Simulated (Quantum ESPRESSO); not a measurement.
# FeAgO2: which magnetic order is lowest, part 2 of 2

Wanted: the moments of FeAgO2 and the energy of each order that was tried.

Quantum ESPRESSO 7.5; LDA with U = 4.5 eV on Fe d (ortho-atomic projectors); plane waves with GBRV 1.5 LDA potentials, no spin-orbit coupling.

So far, absolute magnetization (μB): step 2 (run 1 (ferro +)) 5.00.

## (3) Run 2 (antiferro q=(1/2,1/2,1/2) +−)

The cell is doubled to 8 atoms to hold this order. The wavevector q is in fractions of the reciprocal vectors of the crystal's primitive cell, as the cells of these inputs are built from it; moments change sign between cells as cos(2π q·R).

pw.in

```
&CONTROL
  calculation = 'scf'
  prefix = 'pwscf'
  outdir = './tmp'
  pseudo_dir = './pseudo'
  disk_io = 'nowf'
/
&SYSTEM
  ibrav = 0
  nat = 8
  ntyp = 4
  ecutwfc = 40
  ecutrho = 280
  nbnd = 60
  occupations = 'smearing'
  smearing = 'fd'
  degauss = 0.00367493
  nspin = 2
  starting_magnetization(1) = 0.25
  starting_magnetization(2) = -0.25
  starting_magnetization(3) = 0
  starting_magnetization(4) = 0
/
&ELECTRONS
  conv_thr = 1.6d-08
  electron_maxstep = 150
  mixing_beta = 0.3
/
ATOMIC_SPECIES
Fe1    55.8450 fe_lda_v1.5.uspp.F.UPF
Fe2    55.8450 fe_lda_v1.5.uspp.F.UPF
Ag    107.8682 ag_lda_v1.4.uspp.F.UPF
O      15.9990 o_lda_v1.2.uspp.F.UPF
CELL_PARAMETERS angstrom
   3.0391000000    1.7546252030   12.3933333334
   0.0000000000    1.7546252030   12.3933333334
   1.5195500000   -0.8773126016   12.3933333334
ATOMIC_POSITIONS crystal
Fe1     0.7500000000    0.5000000000    0.5000000000
Fe2     0.2500000000    0.5000000000    0.5000000000
Ag      0.0000000000    0.0000000000    0.0000000000
Ag      0.5000000000    0.0000000000    0.0000000000
O       0.9444000000    0.1112000000    0.1112000000
O       0.4444000000    0.1112000000    0.1112000000
O       0.5556000000    0.8888000000    0.8888000000
O       0.0556000000    0.8888000000    0.8888000000
K_POINTS automatic
4 8 8 0 0 0
HUBBARD {ortho-atomic}
U Fe1-3d 4.5000
U Fe2-3d 4.5000
```

Started as:

```console
$ OMP_NUM_THREADS=1 mpirun -n 4 pw.x -nk 4 -in pw.in > pw.out
```

Output:

```text
[banner, memory and clock lines left out]
Program PWSCF v.7.5 starts

     Message from routine setup:
     using ibrav=0 with symmetry is DISCOURAGED, use correct ibrav instead

     bravais-lattice index     =            0
     lattice parameter (alat)  =      24.3408  a.u.
     unit-cell volume          =     668.9680 (a.u.)^3
     number of atoms/cell      =            8
     number of atomic types    =            4
     number of electrons       =        94.00
     number of Kohn-Sham states=           60
     kinetic-energy cutoff     =      40.0000  Ry
     charge density cutoff     =     280.0000  Ry
     scf convergence threshold =      1.6E-08
     mixing beta               =       0.3000
     number of iterations used =            8  plain     mixing
     Exchange-correlation= SLA  PZ   NOGX NOGC
                           (   1   1   0   0   0   0   0)
     Hubbard projectors: ortho-atomic
     Hubbard parameters of DFT+U (Dudarev formulation) in eV:
     U(Fe1-3d) =  4.5000
     U(Fe2-3d) =  4.5000

     Internal variables: lda_plus_u =T, lda_plus_u_kind = 0

     Internal variables: orbital_resolved =F, hub_pot_fix =F, apply_U = F

     celldm(1)=  24.340784  celldm(2)=   0.000000  celldm(3)=   0.000000
     celldm(4)=   0.000000  celldm(5)=   0.000000  celldm(6)=   0.000000

     crystal axes: (cart. coord. in units of alat)
               a(1) = (   0.235944   0.136222   0.962171 )
               a(2) = (   0.000000   0.136222   0.962171 )
               a(3) = (   0.117972  -0.068111   0.962171 )

     reciprocal axes: (cart. coord. in units 2 pi/alat)
               b(1) = (  4.238290  2.446978 -0.346439 )
               b(2) = ( -4.238290  2.446978  0.692877 )
               b(3) = (  0.000000 -4.893956  0.692877 )

     PseudoPot. # 1 for Fe read from file:
     fe_lda_v1.5.uspp.F.UPF
     Pseudo is Ultrasoft + core correction, Zval = 16.0

     PseudoPot. # 2 for Fe read from file:
     fe_lda_v1.5.uspp.F.UPF
     Pseudo is Ultrasoft + core correction, Zval = 16.0

     PseudoPot. # 3 for Ag read from file:
     ag_lda_v1.4.uspp.F.UPF
     Pseudo is Ultrasoft + core correction, Zval = 19.0

     PseudoPot. # 4 for O  read from file:
     o_lda_v1.2.uspp.F.UPF
     Pseudo is Ultrasoft + core correction, Zval =  6.0

     atomic species   valence    mass     pseudopotential
     Fe1              16.00    55.84500     Fe( 1.00)
     Fe2              16.00    55.84500     Fe( 1.00)
     Ag               19.00   107.86820     Ag( 1.00)
     O                 6.00    15.99900     O ( 1.00)

     Starting magnetic structure
     atomic species   magnetization
     Fe1             0.250
     Fe2            -0.250
     Ag              0.000
     O               0.000

     12 Sym. Ops., with inversion, found ( 6 have fractional translation)

   Cartesian axes

     site n.     atom                  positions (alat units)
         1        Fe1    tau(   1) = (   0.2359442   0.1362224   1.6837999  )
         2        Fe2    tau(   2) = (   0.1179721   0.0681112   1.2027142  )
         3        Ag     tau(   3) = (   0.0000000   0.0000000   0.0000000  )
         4        Ag     tau(   4) = (   0.1179721   0.0681112   0.4810857  )
         5        O      tau(   5) = (   0.2359442   0.1362224   1.1226616  )
         6        O      tau(   6) = (   0.1179721   0.0681112   0.6415759  )
         7        O      tau(   7) = (   0.2359442   0.1362224   2.2449383  )
         8        O      tau(   8) = (   0.1179721   0.0681112   1.7638526  )

     number of k points=    35  Fermi-Dirac smearing, width (Ry)=  0.0037
                       cart. coord. in units 2pi/alat
        k(    1) = (   0.0000000   0.0000000   0.0000000), wk =   0.0039062
        k(    2) = (   0.0000000  -0.6117445   0.0866097), wk =   0.0234375
        k(    3) = (   0.0000000  -1.2234890   0.1732193), wk =   0.0234375
        k(    4) = (   0.0000000  -1.8352335   0.2598290), wk =   0.0234375
        k(    5) = (   0.0000000   2.4469781  -0.3464386), wk =   0.0117188
        [... 30 further k-points ...]

     Dense  grid:    53027 G-vectors     FFT dimensions: ( 144, 125, 125)

     Smooth grid:    22859 G-vectors     FFT dimensions: ( 100,  96,  96)

     Check: negative core charge=   -0.000025
     Generating pointlists ...
     new r_m :   0.0652 (alat units)  1.5864 (a.u.) for type    1
     new r_m :   0.0652 (alat units)  1.5864 (a.u.) for type    2
     new r_m :   0.0662 (alat units)  1.6114 (a.u.) for type    3
     new r_m :   0.0652 (alat units)  1.5864 (a.u.) for type    4

     Initial potential from superposition of free atoms

     starting charge      90.9999, renormalised to      94.0000

     STARTING HUBBARD OCCUPATIONS:

     =================== HUBBARD OCCUPATIONS ===================
     ------------------------ ATOM    1 ------------------------
     Tr[ns(  1)] (up, down, total) =   5.00000  0.00000  5.00000
     Atomic magnetic moment for atom   1 =   5.00000
     [... lines left out ...]
     ------------------------ ATOM    2 ------------------------
     Tr[ns(  2)] (up, down, total) =   0.00000  5.00000  5.00000
     Atomic magnetic moment for atom   2 =  -5.00000
     [... lines left out ...]
     Number of occupied Hubbard levels =   10.0000

     Atomic wfc used for Hubbard projectors are orthogonalized

     Starting wfcs are   68 randomized atomic wfcs

     Self-consistent Calculation

     iteration #  1     ecut=    40.00 Ry     beta= 0.30
     Davidson diagonalization with overlap
     ethr =  1.00E-02,  avg # of iterations =  2.3

     =================== HUBBARD OCCUPATIONS ===================
     ------------------------ ATOM    1 ------------------------
     Tr[ns(  1)] (up, down, total) =   4.96129  4.70118  9.66247
     Atomic magnetic moment for atom   1 =   0.26011
     [... lines left out ...]
     ------------------------ ATOM    2 ------------------------
     Tr[ns(  2)] (up, down, total) =   4.70120  4.96132  9.66253
     Atomic magnetic moment for atom   2 =  -0.26012
     [... lines left out ...]
     Number of occupied Hubbard levels =   19.3250

     total energy              =   -1187.24710412 Ry
     estimated scf accuracy    <      79.51176897 Ry

     total magnetization       =     0.00 Bohr mag/cell
     absolute magnetization    =     1.28 Bohr mag/cell

     iteration #  2     ecut=    40.00 Ry     beta= 0.30
     Davidson diagonalization with overlap
     ethr =  1.00E-02,  avg # of iterations =  4.4

     total energy              =   -1212.26906444 Ry
     estimated scf accuracy    <     189.00491007 Ry

     total magnetization       =     0.00 Bohr mag/cell
     absolute magnetization    =     0.30 Bohr mag/cell

     [... further iterations left out ...]

     iteration # 24     ecut=    40.00 Ry     beta= 0.30
     Davidson diagonalization with overlap
     ethr =  1.36E-10,  avg # of iterations =  2.0

     total energy              =   -1220.78731792 Ry
     estimated scf accuracy    <       0.00000003 Ry

     total magnetization       =    -0.00 Bohr mag/cell
     absolute magnetization    =     9.83 Bohr mag/cell

     iteration # 25     ecut=    40.00 Ry     beta= 0.30
     Davidson diagonalization with overlap
     ethr =  2.87E-11,  avg # of iterations =  1.5

     Magnetic moment per site  (integrated on atomic sphere of radius R)
     atom   1 (R=0.065)  charge= 13.0778  magn=  3.9644
     atom   2 (R=0.065)  charge= 13.0778  magn= -3.9644
     atom   3 (R=0.066)  charge= 15.3318  magn= -0.0000
     atom   4 (R=0.066)  charge= 15.3318  magn= -0.0000
     atom   5 (R=0.065)  charge=  5.5543  magn= -0.2805
     atom   6 (R=0.065)  charge=  5.5543  magn=  0.2805
     atom   7 (R=0.065)  charge=  5.5543  magn= -0.2805
     atom   8 (R=0.065)  charge=  5.5543  magn=  0.2805

     End of self-consistent calculation

     =================== HUBBARD OCCUPATIONS ===================
     ------------------------ ATOM    1 ------------------------
     Tr[ns(  1)] (up, down, total) =   4.97784  0.73411  5.71196
     Atomic magnetic moment for atom   1 =   4.24373
     [... lines left out ...]
     ------------------------ ATOM    2 ------------------------
     Tr[ns(  2)] (up, down, total) =   0.73411  4.97784  5.71195
     Atomic magnetic moment for atom   2 =  -4.24374
     [... lines left out ...]
     Number of occupied Hubbard levels =   11.4239

     [... lines left out ...]
     the Fermi energy is    11.7466 ev

!    total energy              =   -1220.78731792 Ry
     estimated scf accuracy    <          1.2E-09 Ry
     smearing contrib. (-TS)   =      -0.00000004 Ry
     internal energy E=F+TS    =   -1220.78731788 Ry

     The total energy is F=E-TS. E is the sum of the following terms:
     one-electron contribution =    -637.39370595 Ry
     hartree contribution      =     360.00413649 Ry
     xc contribution           =    -143.45321816 Ry
     ewald contribution        =    -800.14341368 Ry
     Hubbard energy            =       0.19888342 Ry

     total magnetization       =     0.00 Bohr mag/cell
     absolute magnetization    =     9.83 Bohr mag/cell

     convergence has been achieved in  25 iterations
```

Run time: 20 min. Hardware: 4 MPI ranks of Arm Neoverse V2, shared host; peak memory 1.7 GiB; 79 min of CPU time.

Spin moment in the atom's sphere by atom:

```tsv
atom	spin moment in the atom's sphere (μB)
Fe1	3.96
Fe2	-3.96
Ag3	0.00
Ag4	0.00
O5	-0.28
O6	0.28
O7	-0.28
O8	0.28
```

Read from the output:

* smearing term TS: 5.94e-7 eV
* magnetization: 0 μB
* absolute magnetization: 9.832 μB
* final state: antiferromagnetic

Spin density in the bc plane at fractional x = 0.000, with atoms of Ag and O within 0.2 Å of it.

Ten even steps from '0' (-0.63 e/Å³) to '9' (0.62 e/Å³), each cell a mean:
```
54454423444455445555555555555786555
55545443344444555555555555555578755
55555544444444445555545555555556886
65545554544444444555444444555555578
76554455455444433445544455555555555
55655544544544443234455555555555455
55555555554444444312344555555555555
55555555555544444431034455555544455
55555555555555554443101445544455555
55555555455555555554420034455555555
55555566555555555555543102445555555
55455556765555555555554431234455555
45444555688655555555554444323445555
44444555568975555544455445443345545
55455555555798655555445554554444454
55555555555569975555555555454444445
55555555555556897555555555544444444
45555554444555568765555555555444444
55555545545555555776555555555544434
34555544555555555566655555555555432
21344444455555555455555555555555544
43124444445555545545555555555555455
54411455544444544455555555565555544
45543134545544445445555555557655555
```
Columns run along b (12.5 Å), rows up along c (12.5 Å). Atoms in or near the plane, at fractional coordinates: Ag at (0.00, 0.00), O at (0.11, 0.11), O at (0.89, 0.89).

Valence density in the bc plane at fractional x = 0.000, with atoms of Ag and O within 0.2 Å of it. It is the smooth field of the valence electrons, not physical close to the nuclei.

Ten steps, logarithmic in the rise over the least value, from '0' (0 e/Å³) to '9' (13 e/Å³), each cell a mean:
```
99854677521000000111000000125786458
79996346653211000001100000002478754
45899743455322110000111000000136886
74479974234432221100011100000002478
77534787522333333210000111000000136
46653356642122223432100011100000002
13455323454211122344321001111000000
01234432133321001135542100011100000
00122333111222100012455321000110000
00012233210012110000135542100011100
00001233221000111000012454210000110
10000123432100001100001234431000011
11000012344210000111000112332110000
01110001235542000001110011233211000
00011000013455210000122101233221100
00001110001245531100012321123332110
00000011100123554211002343212444311
10000001110001234432211235542245542
31000000011100012343222123676434665
75200000001110001123333322368863467
88631000000111000011223444336998546
57875200000001110000112245543589974
64688631000000011000001124666448999
97457864200000001100000011367754799
```
Columns run along b (12.5 Å), rows up along c (12.5 Å). Atoms in or near the plane, at fractional coordinates: Ag at (0.00, 0.00), O at (0.11, 0.11), O at (0.89, 0.89).

## (4) Run 3, typed as antiferro q=(0,0,1/2) +−

The cell is doubled to 8 atoms to hold this order.

pw.in

```
&CONTROL
  calculation = 'scf'
  prefix = 'pwscf'
  outdir = './tmp'
  pseudo_dir = './pseudo'
  disk_io = 'nowf'
/
&SYSTEM
  ibrav = 0
  nat = 8
  ntyp = 4
  ecutwfc = 40
  ecutrho = 280
  nbnd = 60
  occupations = 'smearing'
  smearing = 'fd'
  degauss = 0.00367493
  nspin = 2
  starting_magnetization(1) = 0.25
  starting_magnetization(2) = -0.25
  starting_magnetization(3) = 0
  starting_magnetization(4) = 0
/
&ELECTRONS
  conv_thr = 1.6d-08
  electron_maxstep = 150
  mixing_beta = 0.3
/
ATOMIC_SPECIES
Fe1    55.8450 fe_lda_v1.5.uspp.F.UPF
Fe2    55.8450 fe_lda_v1.5.uspp.F.UPF
Ag    107.8682 ag_lda_v1.4.uspp.F.UPF
O      15.9990 o_lda_v1.2.uspp.F.UPF
CELL_PARAMETERS angstrom
   1.5195500000    0.8773126015    6.1966666667
  -1.5195500000    0.8773126015    6.1966666667
   0.0000000000   -3.5092504062   12.3933333334
ATOMIC_POSITIONS crystal
Fe1     0.5000000000    0.5000000000    0.2500000000
Fe2     0.5000000000    0.5000000000    0.7500000000
Ag      0.0000000000    0.0000000000    0.0000000000
Ag      0.0000000000    0.0000000000    0.5000000000
O       0.1112000000    0.1112000000    0.0556000000
O       0.1112000000    0.1112000000    0.5556000000
O       0.8888000000    0.8888000000    0.4444000000
O       0.8888000000    0.8888000000    0.9444000000
K_POINTS automatic
8 8 4 0 0 0
HUBBARD {ortho-atomic}
U Fe1-3d 4.5000
U Fe2-3d 4.5000
```

Output:

```text
     [... lines left out ...]
Program PWSCF v.7.5 starts
     [... lines left out ...]
     number of atoms/cell      =            8
     [... lines left out ...]
     number of electrons       =        94.00
     number of Kohn-Sham states=           60
     kinetic-energy cutoff     =      40.0000  Ry
     charge density cutoff     =     280.0000  Ry
     scf convergence threshold =      1.6E-08
     [... lines left out ...]
      4 Sym. Ops., with inversion, found ( 2 have fractional translation)
     [... lines left out ...]
     number of k points=    78  Fermi-Dirac smearing, width (Ry)=  0.0037
     [... lines left out ...]
     iteration # 21     ecut=    40.00 Ry     beta= 0.30
     [... lines left out ...]
     Magnetic moment per site  (integrated on atomic sphere of radius R)
     atom   1 (R=0.130)  charge= 13.0798  magn=  3.9435
     atom   2 (R=0.130)  charge= 13.0797  magn= -3.9435
     atom   3 (R=0.132)  charge= 15.3316  magn= -0.0000
     atom   4 (R=0.132)  charge= 15.3316  magn= -0.0000
     atom   5 (R=0.130)  charge=  5.5526  magn=  0.0872
     atom   6 (R=0.130)  charge=  5.5526  magn= -0.0872
     atom   7 (R=0.130)  charge=  5.5526  magn=  0.0872
     atom   8 (R=0.130)  charge=  5.5526  magn= -0.0872
     [... lines left out ...]
     Tr[ns(  1)] (up, down, total) =   4.97213  0.74388  5.71602
     [... lines left out ...]
     Tr[ns(  2)] (up, down, total) =   0.74386  4.97213  5.71600
     [... lines left out ...]
     the Fermi energy is    11.7812 ev
!    total energy              =   -1220.78940738 Ry
     estimated scf accuracy    <       0.00000001 Ry
     smearing contrib. (-TS)   =      -0.00000006 Ry
     [... lines left out ...]
     total magnetization       =     0.00 Bohr mag/cell
     absolute magnetization    =     8.97 Bohr mag/cell
     convergence has been achieved in  21 iterations
```

Wall time 11 min (4 MPI ranks); peak memory 1.3 GiB.

Spin moment in the atom's sphere by atom:

```tsv
atom	spin moment in the atom's sphere (μB)
Fe1	3.94
Fe2	-3.94
Ag3	0.00
Ag4	0.00
O5	0.09
O6	-0.09
O7	0.09
O8	-0.09
```

Read from the output:

* smearing term TS: 7.61e-7 eV
* magnetization: 0 μB
* absolute magnetization: 8.967 μB
* final state: antiferromagnetic

## (5) The states side by side

An order is kept where moments of 0.15 μB or more survive with the typed signs; meshes match where a doubled cell samples the same k points as the first cell.

Orders:

```tsv
start	final state	typed order kept	energy over the lowest (meV a seeded atom)	largest site moment (μB)	net moment (μB a cell of the first run)	mesh matched	CPU time (s)
ferro +	ferromagnetic	yes	21.27	3.968	5	yes	523.9
antiferro q=(1/2,1/2,1/2) +-	antiferromagnetic	yes	14.21	3.964	0	yes	4716
antiferro q=(0,0,1/2) +-	antiferromagnetic	yes	0	3.943	0	yes	2664
```

## (6) Couplings from the energies

E = −Σ J e·e over ordered pairs of unit vectors, so each pair counts twice. As many shells are taken as there are differences of energy, so the couplings are solved for and no residual tests the model; further shells are folded in, and shells whose pairs keep their relative signs in all orders cancel and are not probed. Couplings from the energies:

```tsv
pair	distance (Å)	neighbours an atom	J (meV)
Fe-Fe	3.039	6	-2.365
Fe-Fe	6.44	6	-0.5881
```

## (7) Occupations of the corrected shells in the lowest state

Occupations of the Hubbard shells:

```tsv
block	type	shell	spin	electrons	occupation numbers
1	Fe1	3d	up	4.972	0.992 0.993 0.995 0.996 0.996
1	Fe1	3d	down	0.7439	0.059 0.076 0.086 0.256 0.267
2	Fe2	3d	up	0.7439	0.059 0.076 0.086 0.256 0.267
2	Fe2	3d	down	4.972	0.992 0.993 0.995 0.996 0.996
```

## (8) What came out

- lowest state found: antiferromagnetic (from antiferro q=(0,0,1/2) +-)
- largest site moment: 3.94 μB
- next state with moments: antiferromagnetic, 14.2 meV a seeded atom higher
- J of the weightiest shell (Fe-Fe, 3.04 Å; E = −Σ J e·e, ordered pairs): -2.36 meV

In words: The largest moment changes by 0.61 % between the kept orders, as for well localised moments. This is the lowest of 3 collinear or spinless starts, no proof of the ground state.

[Logs and program files are shortened in this print: banners, set-up blocks, solver, clock and traceback lines can be left out without a mark of their own.]

[Logs are printed without paths, hosts, clocks, repeated set-up lines and the standing remarks that a program may print on its own settings, such as how far it seeks lower states.]

[Hosts, paths, dates, database ids (printed as entryN), source tags and the programs' standing remarks are cut or masked in the printed files.]

[Where a cell is said to come from a database of computed structures, the database is the Materials Project.]
